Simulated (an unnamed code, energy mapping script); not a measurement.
# EuO: a spin model with pencil and paper

Given the energies of a few magnetic orders of EuO, solve for the couplings by hand and predict the energy of an order left out.

Program: the unnamed code. Level of theory: PBEsol with U = 3 eV on Eu f, ortho-atomic projectors; plane waves, U on orthogonalised atomic orbitals unless named otherwise, collinear spin, no spin–orbit coupling. Results are calculated unless marked as measured.

**Measured values to reproduce.**

“Measurements of thermodynamic and transport properties of EuC2: a low-temperature analogue of EuO” (2011, arxiv:1103.0980) quotes from earlier work for EuO (bulk crystal): ordering temperature (Curie temperature, quoted) 69 K [literature value quoted in passing, without reference or sample details].

**1. The starting structure**

The structure is cubic, space group Fm-3m (No. 225). The conventional cell has a = 5.144 Å, b = 5.144 Å, c = 5.144 Å, α = 90.00°, β = 90.00°, γ = 90.00°. Nearest to Eu lie 6 O at 2.57 Å. Nearest to O lie 6 Eu at 2.57 Å. Farther neighbours and most contacts between anions are not listed.

**2. Two of the runs**

The parallel order and one order with opposed moments, in one cell and on one mesh:

input.yaml reads:

```yaml
crystal:
  lattice:
    - [0.0, -2.57195, -2.57195]
    - [-2.57195, 0.0, -2.57195]
    - [2.57195, 2.57195, -5.1439]
  atoms:
    - { symbol: Eu, position: [0.5, 0.5, 0.5], spin: 7.0 }
    - { symbol: Eu, position: [0.0, 0.0, 0.0], spin: 7.0 }
    - { symbol: O, position: [0.75, 0.75, 0.75] }
    - { symbol: O, position: [0.25, 0.25, 0.25] }
magnetization:
  spin_polarized: true
kpoints:
  mp_grid: { grid: [13, 13, 13] }
hamiltonian:
  xc: pbesol
  hubbard:
    sites:
      - { species: Eu, l: f, u_eff: 3.0 }
      - { site: 0, l: f, u_eff: 3.0, starting_ns: [{ spin: up, occupation_matrix: eu1_major }, { spin: down, occupation_matrix: eu1_minor }] }
      - { site: 1, l: f, u_eff: 3.0, starting_ns: [{ spin: up, occupation_matrix: eu1_major }, { spin: down, occupation_matrix: eu1_minor }] }
    projectors: ortho-atomic
    occupation_matrices:
      eu1_major:
        matrix:
          - [0.973, 0.0, 0.0, 0.0, 0.0, 0.0, 0.0]
          - [0.0, 0.982, 0.0, 0.0, 0.0, 0.007, 0.0]
          - [0.0, 0.0, 0.982, 0.0, 0.0, 0.0, -0.007]
          - [0.0, 0.0, 0.0, 0.988, 0.0, 0.0, 0.0]
          - [0.0, 0.0, 0.0, 0.0, 0.975, 0.0, 0.0]
          - [0.0, 0.007, 0.0, 0.0, 0.0, 0.978, 0.0]
          - [0.0, 0.0, -0.007, 0.0, 0.0, 0.0, 0.978]
      eu1_minor:
        matrix:
          - [0.006, 0.0, 0.0, 0.0, 0.0, 0.0, 0.0]
          - [0.0, 0.004, 0.0, 0.0, 0.0, -0.002, 0.0]
          - [0.0, 0.0, 0.004, 0.0, 0.0, 0.0, 0.002]
          - [0.0, 0.0, 0.0, 0.002, 0.0, 0.0, 0.0]
          - [0.0, 0.0, 0.0, 0.0, 0.001, 0.0, 0.0]
          - [0.0, -0.002, 0.0, 0.0, 0.0, 0.005, 0.0]
          - [0.0, 0.0, 0.002, 0.0, 0.0, 0.0, 0.005]
scf:
  occupations: { method: fermi_dirac, width: 0.05 }
output:
  eigenvalues: true
```

On the command line:

```bash
$ dft run input.yaml --threads 4 --pin off --max-ram 8192MiB --backend cpu --events-out ev --progress --plain --runs-dir out
```

Numbers of over 12 decimals in the logs are rounded to 6 here.

The program printed:

```text
[...]
k-point 1 ↑: bands = [... 19 lower, 12.6062, 12.8641, 12.8641, 12.8646, 12.8646, 12.8710, 12.8716, 12.8800, ... 9 higher]
  k-point 2 ↑: bands = [... 19 lower, 12.6142, 12.8473, 12.8473, 12.8714, 12.8745, 12.8745, 12.8748, 12.8796, ... 9 higher]
  k-point 594 ↓: bands = [... 19 lower, 17.9930, 19.4916, 19.6418, 19.8334, 19.9310, 20.0853, 20.0885, 20.1414, ... 9 higher]
Occupation matrices written to <dir>
[key lines of the parts left out:]
SCF converged after 16 iterations
Magnetization: 13.9999 μB (30.0000 up, 16.0000 down)
Free energy (F): -18456.280016 eV
Fermi energy:    13.355292 eV
```

Elapsed: 71 s, on 4 threads of Arm Neoverse V2, shared host; peak memory 2.4 GiB; 4.3 min of CPU time.

input.yaml, as its differences from that of step 2:

```diff
@@ -7,3 +7,3 @@
     - { symbol: Eu, position: [0.5, 0.5, 0.5], spin: 7.0 }
-    - { symbol: Eu, position: [0.0, 0.0, 0.0], spin: 7.0 }
+    - { symbol: Eu, position: [0.0, 0.0, 0.0], spin: -7.0 }
     - { symbol: O, position: [0.75, 0.75, 0.75] }
@@ -20,3 +20,3 @@
       - { site: 0, l: f, u_eff: 3.0, starting_ns: [{ spin: up, occupation_matrix: eu1_major }, { spin: down, occupation_matrix: eu1_minor }] }
-      - { site: 1, l: f, u_eff: 3.0, starting_ns: [{ spin: up, occupation_matrix: eu1_major }, { spin: down, occupation_matrix: eu1_minor }] }
+      - { site: 1, l: f, u_eff: 3.0, starting_ns: [{ spin: up, occupation_matrix: eu1_minor }, { spin: down, occupation_matrix: eu1_major }] }
     projectors: ortho-atomic
```

The program printed:

```text
[...]
Crystal: 4 atoms, lattice volume = 68.053 Å³
Basis set: ecut = 420 eV, 1297 PW (Γ)
Bands: 36, of which v1, the nominal top of the filled ones, is band 23 counted from 1 (22 counted from 0)
Symmetry: 4 space group operations
k-points: 595 of 2197
[...]
Starting moments: Σ|m| = 14 μB on 2 of 4 sites
[...]
k-point 1 ↑: bands = [... 19 lower, 12.9760, 13.1090, 13.1983, 13.1983, 14.0284, 15.9080, 16.0760, 16.0760, ... 9 higher]
  k-point 2 ↑: bands = [... 19 lower, 12.9760, 13.0921, 13.1856, 13.1856, 14.2613, 15.8464, 16.1603, 16.1603, ... 9 higher]
  k-point 594 ↓: bands = [... 19 lower, 12.8576, 12.8746, 12.9857, 13.0547, 14.6670, 15.6425, 17.3325, 17.7415, ... 9 higher]
Occupation matrices written to <dir>
[key lines of the parts left out:]
SCF converged after 17 iterations
Magnetization: -0.0000 μB (23.0000 up, 23.0000 down)
Free energy (F): -18456.194004 eV
Fermi energy:    13.327955 eV
```

Elapsed: 75 s, on 4 threads; peak memory 2.5 GiB; 4.7 min of CPU time.

At zero occupation width the energies are -18456.27676 and -18456.18998 eV for 2 Eu atoms, so ΔE = 1000 × (-18456.18998 − (-18456.27676)) / 2 = 43.39 meV a magnetic atom.

**3. The orders used, and who is opposed**

Each order is measured in this way from the parallel run of its own cell. n counts, for a mean magnetic atom, the neighbours of each shell whose moment is opposed.

| order | ΔE (meV) | n at 3.64 Å (of 12) | n at 5.14 Å (of 6) |
| --- | --- | --- | --- |
| compensated +− in cell A | 43.39 | 6 | 6 |
| compensated +− in cell B | 41.15 | 8 | 0 |
| uncompensated ++− in cell C | ? | 5.33 | 1.33 |

Wanted: the couplings, and ΔE of the order “uncompensated ++− in cell C”.

**4. The equations**

With E = −Σ J e·e over ordered pairs of unit vectors, an atom's energy is −Σ J (z − 2n), since each opposed neighbour turns +1 into −1. Against the parallel order, ΔE = 2 Σ n J:

- 12 J₁ + 12 J₂ = 43.39
- 16 J₁ = 41.15

Cramer's rule: the determinant of the left side is D = -192; with the column of each J replaced by the energies it is D₁ = -493.8 and D₂ = -200.4. So J₁ = 2.57 meV and J₂ = 1.04 meV.

**5. The order left out**

ΔE = 10.66 × (2.57) + 2.66 × (1.04) = 30.19 meV.

**6. Mean-field temperature**

In the lowest order (parallel) a spin feels the field h = 2 J₀ m with J₀ = Σ J (z − 2n) = (2.57) × (12) + (1.04) × (6) = 37.13 meV. For classical unit spins m ≈ h/3k_BT near the transition, so k_BT = 2 J₀/3 and T = 2 × 37.13 / (3 × 0.08617) = 287 K.

**7. What came out**

```
J₁, Eu–Eu at 3.64 Å                 : 2.57 meV
J₂, Eu–Eu at 5.14 Å                 : 1.04 meV
ΔE predicted for the withheld order : 30.2 meV
ΔE of the withheld run              : 30.4 meV
mean-field temperature by hand      : 287 K
```

The hand solution predicts 30.19 meV and the withheld run gave 30.40 meV, a miss of 0.21 meV on a scale of 43.4 meV, so these shells carry the energies well. A least-squares fit to all 4 orders gives 2.65, 1.04 and -0.0275 meV, with a third shell at 6.30 Å that the hand model leaves out. The least-squares couplings give 289 K in mean field and 226 K by Monte Carlo, which keeps the fluctuations. Classical unit spins leave out the factor (S+1)/S, and mean field runs high for given couplings; the two errors pull opposite ways. Every order is gapless on its mesh at this level, so a short model of fixed moments is a rougher picture than for an insulator. This set was picked because its moments stay put and its equations are well conditioned; many sets are less well behaved. Shells left out of the hand model add to these values wherever the orders used reverse them, so each J is partly a sum. A fit with one more shell, at 7.27 Å, gives 2.6, 1.0, -0.024 and 0.041 meV and 291 K in mean field.

Comparison with the measured values:

| quantity | measured | mean field, by hand | Monte Carlo, fitted couplings |
| --- | --- | --- | --- |
| ordering temperature (classical spins) (K) | 69 | 287 (+316.3 %) | 226 (+228.0 %) |

Measured values from arxiv:1103.0980 (2011).

Verdict: For the ordering temperature, of the levels listed nearest comes Monte Carlo, fitted couplings (+228.0 %, a clear miss) and farthest mean field, by hand (+316.3 %, a clear miss). No cell relaxation is part of this session.

[Logs and program files are shortened in this print: banners, set-up blocks, solver, clock and traceback lines can be left out without a mark of their own.]

[Logs are printed without paths, hosts, clocks, repeated set-up lines and the standing remarks that a program may print on its own settings, such as how far it seeks lower states.]

[Hosts, paths, dates, database ids (printed as entryN), source tags and the programs' standing remarks are cut or masked in the printed files.]

[Where a cell is said to come from a database of computed structures, the database is the Materials Project.]
